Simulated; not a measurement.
# CrPdO2 (R-3m): electron–phonon coupling and resistivity

How good a conductor is CrPdO2 (R-3m) when only phonons scatter, and how much computing does the answer need?

Program: an electronic-structure code. Level of theory: DFT PBEsol, scalar-relativistic, plane waves, PAW; PAW set soft_1. Results are calculated unless marked as measured.

**Measured values to reproduce.**

For PdCrO2 (average of three measurements on two single crystals), “Quantum Oscillations and Magnetic Reconstruction in the Delafossite PdCrO2” (2015, arxiv:1504.08104) gives, by transport on bar-shaped crystals: in-plane resistivity at 295 K (in-plane resistivity at room temperature) 8.2 ± 1 μΩ cm.

For PdCrO2 (sintered pressed pellet), “Critical behavior of the metallic triangular-lattice Heisenberg antiferromagnet PdCrO2” (2009, arxiv:0903.5206) gives, by low-temperature specific heat: Sommerfeld coefficient γ (electronic specific-heat coefficient in the antiferromagnetic state …) 1.4 ± 0.2 mJ/(mol K²).

Most raw output is cut from this account.

**1. The structure**

It takes space group R-3m (No. 166, trigonal). Conventional cell: a = 2.944 Å, b = 2.944 Å, c = 18.058 Å, α = 90.00°, β = 90.00°, γ = 120.00°. Nearest to Cr lie 6 O at 1.97 Å. Nearest to Pd lie 2 O at 2.01 Å. Nearest to O lie 3 Cr at 1.97 Å and 1 Pd at 2.01 Å. Farther neighbours and most contacts between anions are not listed.

**2. Relaxing cell and atoms**

The structure is brought to rest under this functional.

Input file input.yaml:

```yaml
crystal:
  lattice:
    - [1.4720562901, 0.8498920953, 6.0193976397]
    - [-1.4720562901, 0.8498920953, 6.0193976397]
    - [0.0, -1.6997841907, 6.0193976397]
  atoms:
    - { symbol: Cr, position: [0.5, 0.5, 0.5], spin: 2.53 }
    - { symbol: Pd, position: [0.0, 0.0, 0.0] }
    - { symbol: O, position: [0.88867409, 0.88867409, 0.88867409] }
    - { symbol: O, position: [0.11132591, 0.11132591, 0.11132591] }
kpoints:
  mp_grid: { grid: [12, 12, 12] }
hamiltonian:
  xc: pbesol
  pseudopotentials: { kind: paw, paw: { folder: soft_1 }, xc_functional: pbe }
scf:
  occupations: { method: gaussian, width: 0.1 }
output:
  forces: true
  stress: true
  eigenvalues: true
  populations: true
magnetization:
  spin_polarized: true
relax:
  adjacent_minimum: "off"
  f_tol: 0.005
  max_steps: 80
  cell: { stress_tol: 0.05 }
```

The run is started by

```console
$ dft run input.yaml --threads 16 --pin off --max-ram 92160MiB --backend cuda --events-out ev --progress --plain --runs-dir out --max-vram 78GiB
```

It took 16 s on 1 × NVIDIA GB200 with 16 threads of Arm Neoverse V2, shared host; peak memory 1.2 GiB; 1.8 min of CPU time.

The steps of the relaxation:

```tsv
step	energy less that of the first step (eV)	largest force component (eV/Å)	pressure (GPa)	volume (Å³)
1	0.0000	0.1977	-4.84	45.18
2	-0.0165	0.1329	-1.62	44.45
3	-0.0195	0.0258	0.07	44.12
4	-0.0195	0.0065	0.02	44.14
5	-0.0195	0.0003	0.00	44.14
6	-0.0172	0.0002	-0.09	44.14
7	-0.0173	0.0001	0.00	44.12
8	-0.0172	0.0000	0.00	44.12
```

The log counts 2 steps on a newly chosen plane-wave basis, not all of them marked here; energy and pressure can jump at such steps.

Forces are held to the 12 operations that the run works with; a distortion that breaks them can't arise in this run.

```tsv
conventional cell, symmetrised	before	after	change
a (Å)	2.944	2.920	-0.8 %
b (Å)	2.944	2.920	-0.8 %
c (Å)	18.058	17.925	-0.7 %
volume (Å³/atom)	11.30	11.03	-2.3 %
```

Numbers from this step:

```yaml
magnetization: 2.806 μB
absolute_magnetization: 2.914 μB
site_moments: 2.263, -0.009579, 0.008547, 0.008547 μB
pressure: -0.002018 GPa
volume_per_atom: 11.03 Å³/atom
metallic_on_mesh: yes
gap_on_the_k_mesh: 0 eV
```

The largest force is now 1.7e-6 eV/Å and the largest stress component 0.0024 GPa.

**3. Tight relaxation**

No force is left; the cell is relaxed once more with another smearing and tight thresholds.

input.yaml, the sections that differ from step 2:

```yaml
crystal:
  lattice:
    - [1.4600959312, 0.8429867789, 5.9748388618]
    - [-1.4600959312, 0.8429867789, 5.9748388618]
    - [0.0, -1.6859735578, 5.9748388618]
  atoms:
    - { symbol: Cr, position: [0.5, 0.5, 0.5], spin: 2.49 }
    - { symbol: Pd, position: [0.0, 0.0, 0.0] }
    - { symbol: O, position: [0.8884303315, 0.8884303315, 0.8884303315] }
    - { symbol: O, position: [0.1115696685, 0.1115696685, 0.1115696685] }
scf:
  occupations: { method: gaussian, width: 0.15 }
relax:
  adjacent_minimum: "off"
  f_tol: 0.001
  max_steps: 60
  cell: { stress_tol: 0.01 }
# kpoints, hamiltonian, output, magnetization: as in step 2
```

Run time: 11 s. Hardware: 1 × NVIDIA GB200 with 16 threads; peak memory 1.1 GiB; 64 s of CPU time.

Little changed from the start: no atom moved by 0.005 Å and no cell edge by 0.1 %.

Numbers from this step:

```
magnetization          : 2.789 μB
absolute magnetization : 2.902 μB
site moments           : 2.254, -0.01451, 0.007703, 0.007703 μB
pressure               : 0.002165 GPa
```

The largest force is now 1.2e-4 eV/Å and the largest stress component 0.0022 GPa, small enough for phonons.

**4. Coupling and resistivity: q 3×3×3, k 9×9×9, scattering 12×12×12**

Phonons, couplings and the Boltzmann equation in one run.

Input file input.yaml:

```yaml
crystal:
  lattice:
    - [1.4594930134, 0.8426386842, 5.9776046946]
    - [-1.4594930134, 0.8426386842, 5.9776046946]
    - [0.0, -1.6852773683, 5.9776046946]
  atoms:
    - { symbol: Cr, position: [0.5, 0.5, 0.5], spin: 2.48 }
    - { symbol: Pd, position: [0.0, 0.0, 0.0] }
    - { symbol: O, position: [0.8884230768, 0.8884230768, 0.8884230768] }
    - { symbol: O, position: [0.1115769232, 0.1115769232, 0.1115769232] }
kpoints:
  mp_grid: { grid: [9, 9, 9] }
hamiltonian:
  xc: pbesol
  pseudopotentials: { kind: paw, paw: { folder: soft_1 }, xc_functional: pbe }
scf:
  occupations: { method: gaussian, width: 0.15 }
output:
  eigenvalues: true
  populations: true
magnetization:
  spin_polarized: true
phonons:
  method: dfpt
  qmesh: [3, 3, 3]
  temperatures: { t_max: 1000, t_step: 50 }
  qpath:
    path:
      - [[0.0, 0.0, 0.0], [0.5, 0.5, 0.5]]
      - [[0.5, 0.0, 0.0], [0.0, 0.0, 0.0]]
    npoints: 6
  electrical_resistivity:
    mesh: [12, 12, 12]
    temperatures: [20.0, 50.0, 80.0, 100.0, 150.0, 200.0, 273.0, 300.0, 400.0, 500.0, 600.0, 800.0]
```

Run time: 65 s. Hardware: 1 × NVIDIA GB200 with 16 threads; peak memory 3 GiB.

Numbers from this step:

```
magnetization                                                                  : 2.834 μB
absolute magnetization                                                         : 2.901 μB
site moments                                                                   : 2.256, 0.01245, 0.009435, 0.009435 μB
zero-point energy                                                              : 0.2739 eV/cell
share of imaginary modes in the plain interpolation between solved wavevectors : 0
highest frequency, solved or plainly interpolated                              : 664 cm⁻¹
Debye temperature (second moment)                                              : 767 K
resistivity at 300 K                                                           : 33.86 μΩ cm, mean of the axes
resistivity times mean free path                                               : 16.81, 16.81, 81.73 × 10⁻¹⁶ Ω m² (xx, yy, zz)
coupling constant λ, spin up                                                   : 0.237
coupling constant λ, spin down                                                 : 0.1012
log mean phonon energy ħω_log, spin up                                         : 41.37 meV
log mean phonon energy ħω_log, spin down                                       : 26.35 meV
density of states at the Fermi level, spin up                                  : 0.82 states/eV a spin and cell
density of states at the Fermi level, spin down                                : 0.4099 states/eV a spin and cell
transport coupling constant λ_tr, spin up                                      : 0.1761, 0.1761, 0.2687 (xx, yy, zz)
```

One curve a spin channel. The Eliashberg function α²F by phonon energy:

```tsv
phonon energy (meV)	α²F up	α²F tr up	α²F down	α²F tr down
5	4.5e-4	2.5e-4	9.1e-4	2.5e-4
10	0.00385	0.00307	0.00600	0.00524
15	0.0519	0.0812	0.0905	0.119
20	0.0178	0.0164	0.00444	0.00422
25	0.00371	0.00351	0.00217	0.00187
30	0.0610	0.0693	0.00808	0.00821
35	0.0353	0.0515	0.00727	0.00786
40	0.00984	0.00833	0.00286	0.00233
45	0.0253	0.0155	0.00209	0.00209
50	0.0722	0.0471	0.00383	0.00508
55	0.00540	0.00682	0.00153	0.00113
60	0.118	0.108	0.0486	0.0376
65	0.204	0.123	0.0332	0.0312
70	0	0	0	0
75	0.220	0.142	0.181	0.174
80	0.190	0.0828	0.0152	0.0106
```

Resistivity, by row:

```tsv
T (K)	ρ_xx (μΩ cm)	ρ_yy	ρ_zz	ρ by Ziman's lowest order, mean	ρ by relaxation times, mean	within 2 % of the coarser mesh
20	0.00285	0.00285	0.04789	0.03615	0.02366	no
50	0.267	0.267	2.426	1.372	0.9948	no
80	0.9738	0.9738	8.444	4.149	3.42	no
100	1.541	1.541	13.36	6.333	5.389	no
150	3.088	3.088	27.75	12.75	11.07	no
200	4.753	4.753	45.1	20.45	17.76	no
273	7.24	7.24	74.02	33.27	28.7	no
300	8.148	8.148	85.29	38.34	32.93	no
400	11.43	11.43	128.1	58.48	48.86	no
500	14.62	14.62	171.7	80.64	64.99	no
600	17.77	17.77	215.6	104.6	81.22	no
800	24.14	24.14	304.1	155.4	114	no
```

By its own test the run is not converged in the mesh. λ = 0.192 and 33.9 μΩ cm at 300 K. The run's own test puts 148 % between its two finest meshes on the component of the resistivity at 300 K that moves most, so it is not converged. By the run's own test λ of one spin channel moves by 71 % between its two finest scattering meshes.

**5. Coupling and resistivity: q 3×3×3, k 12×12×12, scattering 18×18×18**

The next rung changes the k mesh of the density and its response; the scattering mesh, which samples the Fermi surface.

Edit input.yaml of step 4 so:

```diff
@@ -11,3 +11,3 @@
 kpoints:
-  mp_grid: { grid: [9, 9, 9] }
+  mp_grid: { grid: [12, 12, 12] }
 hamiltonian:
@@ -32,3 +32,3 @@
   electrical_resistivity:
-    mesh: [12, 12, 12]
+    mesh: [18, 18, 18]
     temperatures: [20.0, 50.0, 80.0, 100.0, 150.0, 200.0, 273.0, 300.0, 400.0, 500.0, 600.0, 800.0]
```

Wall time 2.4 min (1 × NVIDIA GB200 with 16 threads); peak memory 9.6 GiB; 28 min of CPU time.

This step gave:

```yaml
magnetization: 2.789 μB
site_moments: 2.254, -0.01451, 0.007703, 0.007703 μB
zero_point_energy: 0.2733 eV/cell
highest_frequency_solved_or_plainly_interpolated: 664.8 cm⁻¹
resistivity_at_300_k: 32.4 μΩ cm, mean of the axes
resistivity_times_mean_free_path: 15.01, 15.01, 75.9 × 10⁻¹⁶ Ω m² (xx, yy, zz)
coupling_constant_lambda_spin_up: 0.3023
coupling_constant_lambda_spin_down: 0.09378
log_mean_phonon_energy_omega_log_spin_up: 41.29 meV
log_mean_phonon_energy_omega_log_spin_down: 26.82 meV
density_of_states_at_the_fermi_level_spin_up: 1.009 states/eV a spin and cell
density_of_states_at_the_fermi_level_spin_down: 0.4003 states/eV a spin and cell
transport_coupling_constant_lambda_tr_spin_up: 0.2574, 0.2574, 0.3098 (xx, yy, zz)
transport_coupling_constant_lambda_tr_spin_down: 0.1028, 0.1028, 0.1021 (xx, yy, zz)
drude_plasma_energy_spin_up: 3.029, 3.029, 0.6564 eV (xx, yy, zz)
drude_plasma_energy_spin_down: 2.828, 2.828, 1.004 eV (xx, yy, zz)
```

One curve a spin channel. Table of Eliashberg function α²F by phonon energy:

```tsv
phonon energy (meV)	α²F up	α²F tr up	α²F down	α²F tr down
2.5	3.8e-5	0	1.8e-4	0
5.0	5.3e-4	2.3e-4	9.8e-4	2.3e-4
7.5	0.00149	0.00107	0.00206	9.6e-4
10.0	0.00566	0.00435	0.00475	0.00447
12.5	0.0196	0.0251	0.0230	0.0291
15.0	0.0821	0.161	0.0697	0.0884
17.5	0.0318	0.0388	0.0219	0.0202
20.0	0.0229	0.0238	0.00400	0.00436
22.5	0.122	0.137	0.00765	0.00903
25.0	0.00817	0.0116	0.00218	0.00234
27.5	0.132	0.183	0.0169	0.0203
30.0	0.0618	0.0844	0.00685	0.00686
32.5	0.0330	0.0515	0.00653	0.00733
35.0	0.0522	0.0828	0.00701	0.00794
37.5	0.00886	0.00955	0.00381	0.00351
40.0	0.0104	0.00732	0.00294	0.00238
42.5	0.0181	0.00900	0.00235	0.0019
45.0	0.0304	0.0141	0.00208	0.00201
47.5	0.0576	0.0323	0.00410	0.00388
50.0	0.0512	0.0353	0.0044	0.00601
52.5	0.0204	0.0143	8.9e-4	9.9e-4
55.0	0.00589	0.0106	0.00211	0.00174
57.5	0.0514	0.0570	0.0136	0.0115
60.0	0.113	0.110	0.0476	0.0394
62.5	0.0546	0.0611	0.0669	0.0574
65.0	0.187	0.103	0.0348	0.0326
67.5	0.474	0.194	0.0445	0.0522
70.0	0	0	0	0
72.5	0	0	0	0
75.0	0.184	0.129	0.176	0.165
77.5	0.920	0.337	0.0501	0.0454
80.0	0.342	0.130	0.0139	0.00994
```

Resistivity, by row:

```tsv
T (K)	ρ_xx (μΩ cm)	ρ_yy	ρ_zz	ρ by Ziman's lowest order, mean	ρ by relaxation times, mean	within 2 % of the coarser mesh
20	0.003042	0.003042	0.04752	0.0367	0.02429	no
50	0.2747	0.2747	2.447	1.439	1.016	no
80	0.9621	0.9621	8.281	4.169	3.375	no
100	1.501	1.501	12.95	6.264	5.245	no
150	2.969	2.969	26.47	12.39	10.58	no
200	4.584	4.584	42.81	19.83	16.88	no
273	7.071	7.071	70.35	32.47	27.3	no
300	8.001	8.001	81.19	37.55	31.37	no
400	11.43	11.43	122.7	58.16	46.84	no
500	14.84	14.84	165.6	81.47	62.73	no
600	18.25	18.25	209.3	107.1	78.91	no
800	25.12	25.12	298.5	161.9	111.9	no
```

By its own test the run is not converged in the mesh. λ = 0.243 and 32.4 μΩ cm at 300 K, against 0.192 and 33.9 in the run with q 3×3×3, k 9×9×9, scattering 12×12×12 (+26.8 % and -4.3 %). The run's own test puts 40 % between its two finest meshes on the component of the resistivity at 300 K that moves most, more than that change. By the run's own test λ of one spin channel moves by 27 % between its two finest scattering meshes.

(Continued in part 2 of 2.)

[Logs are printed without paths, hosts, clocks, repeated set-up lines and the standing remarks that a program may print on its own settings, such as how far it seeks lower states.]

[Hosts, paths, dates, database ids (printed as entryN), source tags and the programs' standing remarks are cut or masked in the printed files.]
